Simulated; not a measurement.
**Strain and the band edges of SnO2**

What does a small strain do to the gap and valleys of SnO2? The cell was relaxed beforehand at this level; its volume lies 9.4 % under that of the starting entry.

Main program and level: unnamed code; DFT PBEsol, scalar-relativistic, plane waves, PAW; PAW set soft_1.

### 1. The structure

The structure is trigonal, space group R-3m (No. 166). The conventional cell has a = 3.211 Å, b = 3.211 Å, c = 13.232 Å, α = 90.00°, β = 90.00°, γ = 120.00°. Sn has 6 O at 2.10 Å nearest. Nearest to O lie 3 Sn at 2.10 Å. Farther neighbours and most contacts between anions are not listed.

Structure file:

```cif
data_structure
_symmetry_space_group_name_H-M 'P 1'
_symmetry_Int_Tables_number 1
_cell_length_a 4.7843
_cell_length_b 4.7843
_cell_length_c 4.7843
_cell_angle_alpha 39.214
_cell_angle_beta 39.214
_cell_angle_gamma 39.214
_cell_volume 39.38
loop_
_atom_site_label
_atom_site_type_symbol
_atom_site_fract_x
_atom_site_fract_y
_atom_site_fract_z
_atom_site_occupancy
Sn1 Sn 0.50000 0.50000 0.50000 1
O2 O 0.24143 0.24143 0.24143 1
O3 O 0.75857 0.75857 0.75857 1
```

### 2. Tighter thresholds

The runs that follow take small differences, which need a base closer to rest than an ordinary relaxation gives.

input.yaml

```yaml
crystal:
  lattice:
    - [1.6054585806, 0.9269119437, 4.4105208028]
    - [-1.6054585806, 0.9269119437, 4.4105208028]
    - [0.0, -1.8538238874, 4.4105208028]
  atoms:
    - { symbol: Sn, position: [0.5, 0.5, 0.5] }
    - { symbol: O, position: [0.2414313632, 0.2414313632, 0.2414313632] }
    - { symbol: O, position: [0.7585686368, 0.7585686368, 0.7585686368] }
kpoints:
  mp_grid: { grid: [9, 9, 9] }
hamiltonian:
  xc: pbesol
  pseudopotentials: { kind: paw, paw: { folder: soft_1 }, xc_functional: pbe }
scf:
  occupations: { method: fixed }
output:
  forces: true
  stress: true
  eigenvalues: true
basis:
  ecutwfc: 600.0
relax:
  adjacent_minimum: "off"
  f_tol: 0.001
  max_steps: 60
  cell: { stress_tol: 0.01 }
```

Started as:

```sh
> dft run input.yaml --threads 8 --pin off --max-ram 16384MiB --backend cpu --events-out ev --progress --plain --runs-dir out
```

Numbers of over 12 decimals in the logs are rounded to 6 here.

The program printed:

```text
[...]
F+E_penalty+E_count = -7071.12615794 eV   max|allowed force component| = 6.977e-4 eV/Å   (the final SCF, on the basis selected at the relaxed cell)
  cell:  # Å, volume = 39.3803 Å³
    - [1.605459, 0.926912, 4.4105208028]
    - [-1.605459, 0.926912, 4.4105208028]
    - [0.0, -1.853824, 4.4105208028]
  atoms:
    - { symbol: Sn, position: [0.5, 0.5, 0.500000] }
    - { symbol: O, position: [0.2414313632, 0.2414313632, 0.241431] }
    - { symbol: O, position: [0.758569, 0.758569, 0.758569] }
[key lines of the parts left out:]
SCF converged after 6 iterations
Free energy (F): -7071.126158 eV
Fermi energy:    7.547224 eV
P = ⅓ Tr σ = 0.0012 GPa (0.012 kbar)
```

The job ended after 1.7 s (8 threads of Arm Neoverse V2, shared host; peak memory 0.44 GiB).

Little changed from the start: no atom moved by 0.005 Å and no cell edge by 0.1 %.

Numbers from this step:

| Item | Value |
| --- | --- |
| free energy | -7071.1262 eV |
| pressure | 0.001212 GPa |
| energy per atom | -2357.0421 eV |
| volume per atom | 13.13 Å³/atom |
| VBM k | 0, 0.1111, -0.1111 |
| CBM k | 0, 0, 0 |
| gap on the ground-state mesh | 1.809 eV |
| direct gap on the ground-state mesh | 1.823 eV |

### 3. Effective masses

Central differences along 13 directions give the curvature at each extremum. Two step lengths are used, which the caption names.

input.yaml, the sections that differ from step 2:

```yaml
scf:
  occupations: { method: gaussian, width: 0.01 }
  n_extra_bands: 9
output:
  eigenvalues: true
  eigenstates:
    kpoints:
      - [0.0, 0.0, 0.0]
      - [0.002044133, -0.002044133, 0.0]
      - [0.001180181, 0.001180181, -0.002360362]
      - [0.005615649, 0.005615649, 0.005615649]
      - [0.002279935, -0.000610907, -0.001669028]
      - [0.000610907, -0.002279935, 0.001669028]
      - [0.005416284, 0.002525443, 0.003970864]
      - [-0.002525443, -0.005416284, -0.003970864]
      [... 151 more points cut here ...]
checkpoint:
  read: start.run
  write: ck
  compress: false
  write_wavefunctions: false
  write_every: 100000
# crystal, kpoints, hamiltonian, basis: as in step 2
# relax: removed
```

The program printed:

```text
Warning: checkpoint.read: basis.xc_grid differs: saved 2, current 1 (points along each axis for each point of the dense box; where the key is left out runs that use forces, runs that use the stress, dielectric runs by a finite field, finite-displacement phonons, runs of phonons.displacement_patterns under a GGA or a meta-GGA, phonons by method: dfpt, dielectric runs by the response, runs on support functions, runs on [...]
[...]
--- Band table (eV; the first three rows and the last of 85) ---
  k-point 0: bands = [... 9 lower, 6.1307, 6.4739, 6.4739, 7.5332, 9.3564, 13.1099, 18.4733, 18.4733, ... 5 higher]
  k-point 1: bands = [... 9 lower, 5.8014, 6.1685, 6.6162, 7.5352, 10.1696, 13.6105, 17.5171, 18.7670, ... 5 higher]
  k-point 2: bands = [... 9 lower, 5.2413, 5.5237, 6.7243, 7.4075, 11.5946, 14.6408, 16.5055, 19.4542, ... 5 higher]
  k-point 84: bands = [... 9 lower, 5.6721, 6.0282, 6.7238, 6.7779, 11.4544, 13.7106, 18.2215, 19.0822, ... 5 higher]
[key lines of the parts left out:]
SCF converged after 2 iterations
Free energy (F): -7071.126169 eV
Fermi energy:    8.451862 eV
```

Run time: 1.6 s. Hardware: 8 threads; peak memory 0.42 GiB.

Numbers from this step:

* gap: 1.798 eV
* least direct gap at the extrema: 1.823 eV

Principal masses from central differences at 0.008 and 0.03 1/Å; none where several bands meet, where no mass tensor could be fitted or where the gap at the point is too small for a parabola. Band extrema:

| band | point | k1 | k2 | k3 | valleys in the zone | degeneracy | E - E_VBM (eV) | direct gap there (eV) | m1 (m_e) | m2 (m_e) | m3 (m_e) | DOS mass of one valley (m_e) | conductivity mass (m_e) | non-parabolicity (1/eV) |
| --- | --- | --- | --- | --- | --- | --- | --- | --- | --- | --- | --- | --- | --- | --- |
| conduction | Γ | 0 | 0 | 0 | 1 | 1 | 1.798 | 1.823 | 0.246 | 0.246 | 0.285 | 0.258 | 0.257 | - |
| valence | Γ-S_0 0.20 | 0 | 0.0713 | -0.0713 | 6 | 1 | 0 | 2.732 | - | - | - | - | - | - |
| valence | F | 0 | -0.5 | -0.5 | 3 | 1 | -0.0098 | 5.063 | 0.712 | 9.32 | 54.9 | 7.14 | 1.96 | - |

The refined gap is 1.798 eV, 11 meV under the value on the ground-state mesh, which misses an extremum.

### 4. Strained cell: uniform, +0.5 %

Uniform scaling of the cell gives the volume potentials and the stiffness against it.

The cell differs from the one that the last finished run ended in (a 4.784 → 4.808 Å, b 4.784 → 4.808 Å, c 4.784 → 4.808 Å).

input.yaml

```yaml
crystal:
  lattice:
    - [1.6134858735, 0.9315465034, 4.4325734068]
    - [-1.6134858735, 0.9315465034, 4.4325734068]
    - [0.0, -1.8630930068, 4.4325734068]
  atoms:
    - { symbol: Sn, position: [0.5, 0.5, 0.5] }
    - { symbol: O, position: [0.2414313632, 0.2414313632, 0.2414313632] }
    - { symbol: O, position: [0.7585686368, 0.7585686368, 0.7585686368] }
kpoints:
  mp_grid: { grid: [6, 6, 6] }
hamiltonian:
  xc: pbesol
  pseudopotentials: { kind: paw, paw: { folder: soft_1 }, xc_functional: pbe }
scf:
  occupations: { method: gaussian, width: 0.01 }
  n_extra_bands: 6
output:
  forces: true
  stress: true
  eigenvalues: true
  eigenstates:
    kpoints:
      - [0.0, 0.0, 0.0]
      - [0.0, -0.071333499, 0.071333499]
      - [-0.071333499, 0.0, 0.071333499]
      - [-0.071333499, 0.071333499, 0.0]
  write_potential: true
  volumetric_format: npy
basis:
  ecutwfc: 600.0
relax:
  adjacent_minimum: "off"
  f_tol: 0.002
  max_steps: 30
```

The program printed:

```text
[...]
k-point 31: bands = [... 9 lower, 5.7771, 5.7771, 6.3527, 6.3527, 10.7862, 13.0369, 18.4948, 18.4948, ... 2 higher]
--- Relaxed structure (3 steps of the walk, 3 accepted, 0 SCFs on fresh bases) ---
  F+E_penalty+E_count = -7071.12292993 eV   max|allowed force component| = 1.376e-4 eV/Å
  atoms:
    - { symbol: Sn, position: [0.5, 0.5, 0.5] }
    - { symbol: O, position: [0.240581, 0.240581, 0.240581] }
    - { symbol: O, position: [0.759419, 0.759419, 0.759419] }
[key lines of the parts left out:]
SCF converged after 4 iterations
Free energy (F): -7071.122930 eV
Fermi energy:    8.202654 eV
P = ⅓ Tr σ = -1.4704 GPa (-14.704 kbar)
```

Run time: 1.5 s. Hardware: 8 threads; peak memory 0.37 GiB.

Step by step:

| step | energy less that of the first step (eV) | largest force component (eV/Å) |
| --- | --- | --- |
| 1 | 0.0000 | 0.1583 |
| 2 | -0.0018 | 0.0166 |
| 3 | -0.0018 | 0.0001 |

The run keeps the 12 symmetry operations that it works with, so distortions that break them were not tested.

The atoms that moved most (Å):

| atom | dx | dy | dz | length |
| --- | --- | --- | --- | --- |
| O3 | 0.000 | 0.000 | 0.011 | 0.011 |
| O2 | 0.000 | 0.000 | -0.011 | 0.011 |

Final coordinates:

```xyz
3
Lattice="1.6135 0.9315 4.4326 -1.6135 0.9315 4.4326 0.0000 -1.8631 4.4326" Properties=species:S:1:pos:R:3 pbc="T T T"
Sn    0.0000    0.0000    6.6489
O     0.0000    0.0000    3.1992
O     0.0000    0.0000   10.0985
```

From the run's Fermi level; bands 1 to 13 are filled. Levels at the listed points:

| k1 | k2 | k3 | band 11 (eV) | band 12 (eV) | band 13 (eV) | band 14 (eV) | band 15 (eV) | band 16 (eV) |
| --- | --- | --- | --- | --- | --- | --- | --- | --- |
| 0 | 0 | 0 | -1.954 | -1.954 | -0.895 | 0.8726 | 4.667 | 9.953 |
| 0 | -0.0713 | 0.0713 | -2.001 | -1.945 | -0.8597 | 1.803 | 5.249 | 8.834 |
| -0.0713 | 0 | 0.0713 | -2.001 | -1.945 | -0.8597 | 1.803 | 5.249 | 8.834 |
| -0.0713 | 0.0713 | 0 | -2.001 | -1.945 | -0.8597 | 1.803 | 5.249 | 8.834 |

The pressure is -1.47 GPa.

From the first step to the last the energy fell by 0.002 eV, and the largest move was 0.011 Å (O3 and 1 other atom alike).

### 5. Strained cell: uniform, -0.5 %

The same strain reversed: the difference of the two runs gives the linear term.

The cell differs from the one that the last finished run ended in (a 4.808 → 4.760 Å, b 4.808 → 4.760 Å, c 4.808 → 4.760 Å).

input.yaml, as its differences from that of step 4:

```diff
@@ -2,5 +2,5 @@
   lattice:
-    - [1.6134858735, 0.9315465034, 4.4325734068]
-    - [-1.6134858735, 0.9315465034, 4.4325734068]
-    - [0.0, -1.8630930068, 4.4325734068]
+    - [1.5974312877, 0.922277384, 4.3884681988]
+    - [-1.5974312877, 0.922277384, 4.3884681988]
+    - [0.0, -1.8445547679, 4.3884681988]
   atoms:
```

The program printed:

```text
[...]
Crystal: 3 atoms, lattice volume = 38.793 Å³
Basis set: ecut = 600 eV, 1283 PW (Γ), FFT grids on a1−a2, a2, −a2+a3, exchange–correlation on 54×80×54 points (8 copies of the dense FFT grid, shifted against one another)
Bands: 19, of which v1, the nominal top of the filled ones, is band 13 counted from 1 (12 counted from 0)
Symmetry: 12 space group operations
[...]
k-point 31: bands = [... 9 lower, 6.1940, 6.1940, 6.8266, 6.8266, 11.4334, 13.5804, 19.1690, 19.1690, ... 2 higher]
--- Relaxed structure (3 steps of the walk, 3 accepted, 0 SCFs on fresh bases) ---
  F+E_penalty+E_count = -7071.12278605 eV   max|allowed force component| = 2.254e-4 eV/Å
  atoms:
    - { symbol: Sn, position: [0.5, 0.5, 0.5] }
    - { symbol: O, position: [0.242274, 0.242274, 0.242274] }
    - { symbol: O, position: [0.757726, 0.757726, 0.757726] }
[key lines of the parts left out:]
SCF converged after 4 iterations
Free energy (F): -7071.122786 eV
Fermi energy:    8.708559 eV
P = ⅓ Tr σ = 1.5892 GPa (15.892 kbar)
```

Run time: 1.4 s. Hardware: 8 threads; peak memory 0.37 GiB.

Step by step:

| step | energy less that of the first step (eV) | largest force component (eV/Å) |
| --- | --- | --- |
| 1 | 0.0000 | 0.1654 |
| 2 | -0.0018 | 0.0112 |
| 3 | -0.0018 | 0.0002 |

The run keeps the 12 symmetry operations that it works with, so distortions that break them were not tested.

The atoms that moved most (Å):

| atom | dx | dy | dz | length |
| --- | --- | --- | --- | --- |
| O2 | 0.000 | 0.000 | 0.011 | 0.011 |
| O3 | 0.000 | 0.000 | -0.011 | 0.011 |

Final coordinates:

```xyz
3
Lattice="1.5974 0.9223 4.3885 -1.5974 0.9223 4.3885 0.0000 -1.8446 4.3885" Properties=species:S:1:pos:R:3 pbc="T T T"
Sn    0.0000    0.0000    6.5827
O     0.0000    0.0000    3.1896
O     0.0000    0.0000    9.9758
```

From the run's Fermi level; bands 1 to 13 are filled. Levels at the listed points:

| k1 | k2 | k3 | band 11 (eV) | band 12 (eV) | band 13 (eV) | band 14 (eV) | band 15 (eV) | band 16 (eV) |
| --- | --- | --- | --- | --- | --- | --- | --- | --- |
| 0 | 0 | 0 | -2.003 | -2.003 | -0.945 | 0.9349 | 4.647 | 10.09 |
| 0 | -0.0713 | 0.0713 | -2.081 | -2.018 | -0.9287 | 1.873 | 5.268 | 8.947 |
| -0.0713 | 0 | 0.0713 | -2.081 | -2.018 | -0.9287 | 1.873 | 5.268 | 8.947 |
| -0.0713 | 0.0713 | 0 | -2.081 | -2.018 | -0.9287 | 1.873 | 5.268 | 8.947 |

The pressure is 1.59 GPa.

First to last step the energy falls by 0.002 eV; the largest move, 0.011 Å, is that of O2 and 1 other atom alike.

### 6. Strained cell: along x, +0.5 %

A stretch along x gives the potentials and stresses for that axis.

input.yaml, as its differences from that of step 5:

```diff
@@ -2,5 +2,5 @@
   lattice:
-    - [1.5974312877, 0.922277384, 4.3884681988]
-    - [-1.5974312877, 0.922277384, 4.3884681988]
-    - [0.0, -1.8445547679, 4.3884681988]
+    - [1.6134858735, 0.9269119437, 4.4105208028]
+    - [-1.6134858735, 0.9269119437, 4.4105208028]
+    - [0.0, -1.8538238874, 4.4105208028]
   atoms:
```

The program printed:

```text
[...]
Crystal: 3 atoms, lattice volume = 39.577 Å³
Basis set: ecut = 600 eV, 1339 PW (Γ), FFT grids on a1−a2, a2, −a2+a3, exchange–correlation on 54×80×54 points (8 copies of the dense FFT grid, shifted against one another)
Bands: 19, of which v1, the nominal top of the filled ones, is band 13 counted from 1 (12 counted from 0)
Symmetry: 4 space group operations
[...]
k-point 67: bands = [... 9 lower, 5.9084, 5.9240, 6.4996, 6.5172, 10.9983, 13.2172, 18.6619, 18.7445, ... 2 higher]
--- Relaxed structure (3 steps of the walk, 3 accepted, 0 SCFs on fresh bases) ---
  F+E_penalty+E_count = -7071.12476335 eV   max|allowed force component| = 7.577e-4 eV/Å
  atoms:
    - { symbol: Sn, position: [0.500000, 0.500000, 0.500000] }
    - { symbol: O, position: [0.241100, 0.241100, 0.241303] }
    - { symbol: O, position: [0.758900, 0.758900, 0.758697] }
[key lines of the parts left out:]
SCF converged after 4 iterations
Free energy (F): -7071.124763 eV
Fermi energy:    8.369714 eV
P = ⅓ Tr σ = -0.6814 GPa (-6.814 kbar)
```

Elapsed: 2.1 s, on 8 threads; peak memory 0.43 GiB.

Hardly anything moved in the relaxation; the energy changed by under 0.2 meV an atom.

From the run's Fermi level; bands 1 to 13 are filled. Levels at the listed points:

| k1 | k2 | k3 | band 11 (eV) | band 12 (eV) | band 13 (eV) | band 14 (eV) | band 15 (eV) | band 16 (eV) |
| --- | --- | --- | --- | --- | --- | --- | --- | --- |
| 0 | 0 | 0 | -1.982 | -1.964 | -0.9019 | 0.8816 | 4.656 | 9.938 |
| 0 | -0.0713 | 0.0713 | -2.025 | -1.974 | -0.8746 | 1.817 | 5.247 | 8.866 |
| -0.0713 | 0 | 0.0713 | -2.025 | -1.974 | -0.8746 | 1.817 | 5.247 | 8.866 |
| -0.0713 | 0.0713 | 0 | -2.025 | -1.961 | -0.8735 | 1.813 | 5.251 | 8.845 |

### 7. Strained cell: along x, -0.5 %

The opposite sign, so that central differences cancel the even orders.

input.yaml, as its differences from that of step 6:

```diff
@@ -2,4 +2,4 @@
   lattice:
-    - [1.6134858735, 0.9269119437, 4.4105208028]
-    - [-1.6134858735, 0.9269119437, 4.4105208028]
+    - [1.5974312877, 0.9269119437, 4.4105208028]
+    - [-1.5974312877, 0.9269119437, 4.4105208028]
     - [0.0, -1.8538238874, 4.4105208028]
```

The program printed:

```text
[...]
Crystal: 3 atoms, lattice volume = 39.183 Å³
Basis set: ecut = 600 eV, 1303 PW (Γ), FFT grids on a1−a2, a2, −a2+a3, exchange–correlation on 54×80×54 points (8 copies of the dense FFT grid, shifted against one another)
Bands: 19, of which v1, the nominal top of the filled ones, is band 13 counted from 1 (12 counted from 0)
Symmetry: 4 space group operations
[...]
k-point 67: bands = [... 9 lower, 6.0456, 6.0598, 6.6575, 6.6758, 11.2164, 13.3944, 18.9134, 18.9965, ... 2 higher]
--- Relaxed structure (3 steps of the walk, 3 accepted, 0 SCFs on fresh bases) ---
  F+E_penalty+E_count = -7071.12472714 eV   max|allowed force component| = 1.170e-3 eV/Å
  atoms:
    - { symbol: Sn, position: [0.5, 0.5, 0.5] }
    - { symbol: O, position: [0.241769, 0.241769, 0.241526] }
    - { symbol: O, position: [0.758231, 0.758231, 0.758474] }
[key lines of the parts left out:]
SCF converged after 4 iterations
Free energy (F): -7071.124727 eV
Fermi energy:    8.544769 eV
P = ⅓ Tr σ = 0.7156 GPa (7.156 kbar)
```

Wall time 2.1 s (8 threads); peak memory 0.43 GiB.

Hardly anything moved in the relaxation; the energy changed by under 0.2 meV an atom.

From the run's Fermi level; bands 1 to 13 are filled. Levels at the listed points:

| k1 | k2 | k3 | band 11 (eV) | band 12 (eV) | band 13 (eV) | band 14 (eV) | band 15 (eV) | band 16 (eV) |
| --- | --- | --- | --- | --- | --- | --- | --- | --- |
| 0 | 0 | 0 | -2.002 | -1.983 | -0.9448 | 0.918 | 4.65 | 10.01 |
| 0 | -0.0713 | 0.0713 | -2.064 | -1.995 | -0.9211 | 1.851 | 5.262 | 8.908 |
| -0.0713 | 0 | 0.0713 | -2.064 | -1.995 | -0.9211 | 1.851 | 5.262 | 8.908 |
| -0.0713 | 0.0713 | 0 | -2.064 | -2.009 | -0.9222 | 1.855 | 5.258 | 8.929 |

(Continued in part 2 of 2.)

[Launcher and loader lines and one remark on files are left out of these logs.]

[Logs are printed without paths, hosts, clocks, repeated set-up lines and the standing remarks that a program may print on its own settings, such as how far it seeks lower states.]

[Hosts, paths, dates, database ids (printed as entryN), source tags and the programs' standing remarks are cut or masked in the printed files.]
